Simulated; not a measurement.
ZnH2S2 sheet (C2):

```
CELL_PARAMETERS angstrom
3.74185 -0.90512 0.00000
0.95345 3.72983 0.00000
0.00000 0.00000 18.78000
ATOMIC_POSITIONS crystal
Zn 0.83930 0.16070 0.50000
S 0.33788 0.20129 0.42722
S 0.79871 0.66212 0.57278
H 0.34287 0.87569 0.39938
H 0.12431 0.65713 0.60062
```

Task: How large are the leading components of χ(2) far below the gap, by density functional theory with PBE, without spin-orbit coupling?

Result: By program:

```
component  unnamed, PBE, with local fields (nm·pm/V)
      xxx                                       5.1
      xxy                                       0.8
      xxz                                       0.7
      xyy                                       2.7
      xyz                                       0.4
      yyy                                       3.1
      yyz                                       0.7
      yzz                                       0.1
```

Sizes are given without sign. The space group C2 has no centre of inversion. A semilocal gap that is too small makes χ(2) too large.

Note: cells built here by substitution need not match a known phase.

What the underlying runs cost (PBE, ZnH2S2, 5 atoms, cutoff 420 eV), all on 4 threads of Intel Xeon 6975P-C (Granite Rapids), shared host:

| run | k-mesh | wall time |
| --- | --- | --- |
| cell relaxation | 8×8×1 | 46 s |
| SCF and bands | 7×7×1 | 3.7 s |
| dielectric response | 7×7×1 | 2 min |

[Logs are printed without paths, hosts, clocks, repeated set-up lines and the standing remarks that a program may print on its own settings, such as how far it seeks lower states.]
